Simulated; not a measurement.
Entries from a set of simulations; values are calculated unless marked as measured.

### Structural relaxation of a frame of liquid aqueous KCl from 298 K (187 atoms)

The cell holds 187 atoms: 59 O, 118 H, 5 K and 5 Cl. Cell: a = 12.675 Å, b = 12.675 Å, c = 12.675 Å, α = 90.0°, β = 90.0°, γ = 90.0°. 59 H2O, 5 K+, 5 Cl- placed at random, at 1.17 g/cm^3; overlaps pushed apart, then 10 ps at 398 K with Joung-Cheatham ions (J. Phys. Chem. B 112, 9020 (2008)); SPC/E water (Berendsen, Grigera and Straatsma, J. Phys. Chem. 91, 6269 (1987)). Snapshot after 20 ps at 298 K and fixed volume. The density is a measured one.; then relaxed.

| Item | Value |
| --- | --- |
| method | Kohn-Sham DFT, PBE, PAW (set soft_2), plane waves |
| program | unnamed code |
| settings of one run | cutoff 420 eV, 1×1×1 k-mesh, Fermi-Dirac occupations, smearing width 0.05 eV, threads 4, repeats 1×1×1 |
| cost | 4 runs, 4.7 min in all on 4 threads of AMD EPYC 9R45, shared host (the runs of this entry) |
| notes | One k-point samples the zone, so gaps and level spacings can miss the band edges. The program’s warnings: xc potential rough in thin density. The highest filled and lowest empty levels differ by 4.69 eV (at Γ alone); a semilocal functional tends to put such gaps too low. In a disordered cell it changes from sample to sample and from frame to frame. Only the Γ point is sampled, in a cell whose shortest periodic width is 13 Å. |
| energy change in the relaxation | -55.51 meV/atom |
| r.m.s. displacement | 0.701 Å |
| largest displacement | 2.034 Å |
| free energy per atom | -259.3073 eV/atom |
| pressure | 0.3178 GPa |
| r.m.s. force component | 0.00554 eV/Å |
| spacing of highest filled and lowest empty level | 4.694 eV |
| wall time of the 3 DFT runs | 4.7 min |

Relaxation lowers the energy by 55.5 meV/atom and moves atoms by 0.70 Å r.m.s.; the r.m.s. force component goes from 0.52 to 0.0055 eV/Å, the pressure goes from -1.3 to 0.32 GPa, and the gap from 3.94 to 4.69 eV. By the final cutoffs 3 of 145 bonded pairs parted and 2 joined. First to last step the energy falls by 10.381 eV; the largest move, 2.03 Å, is that of H153.

[Hosts, paths, dates, database ids (printed as entryN), source tags and the programs' standing remarks are cut or masked in the printed files.]
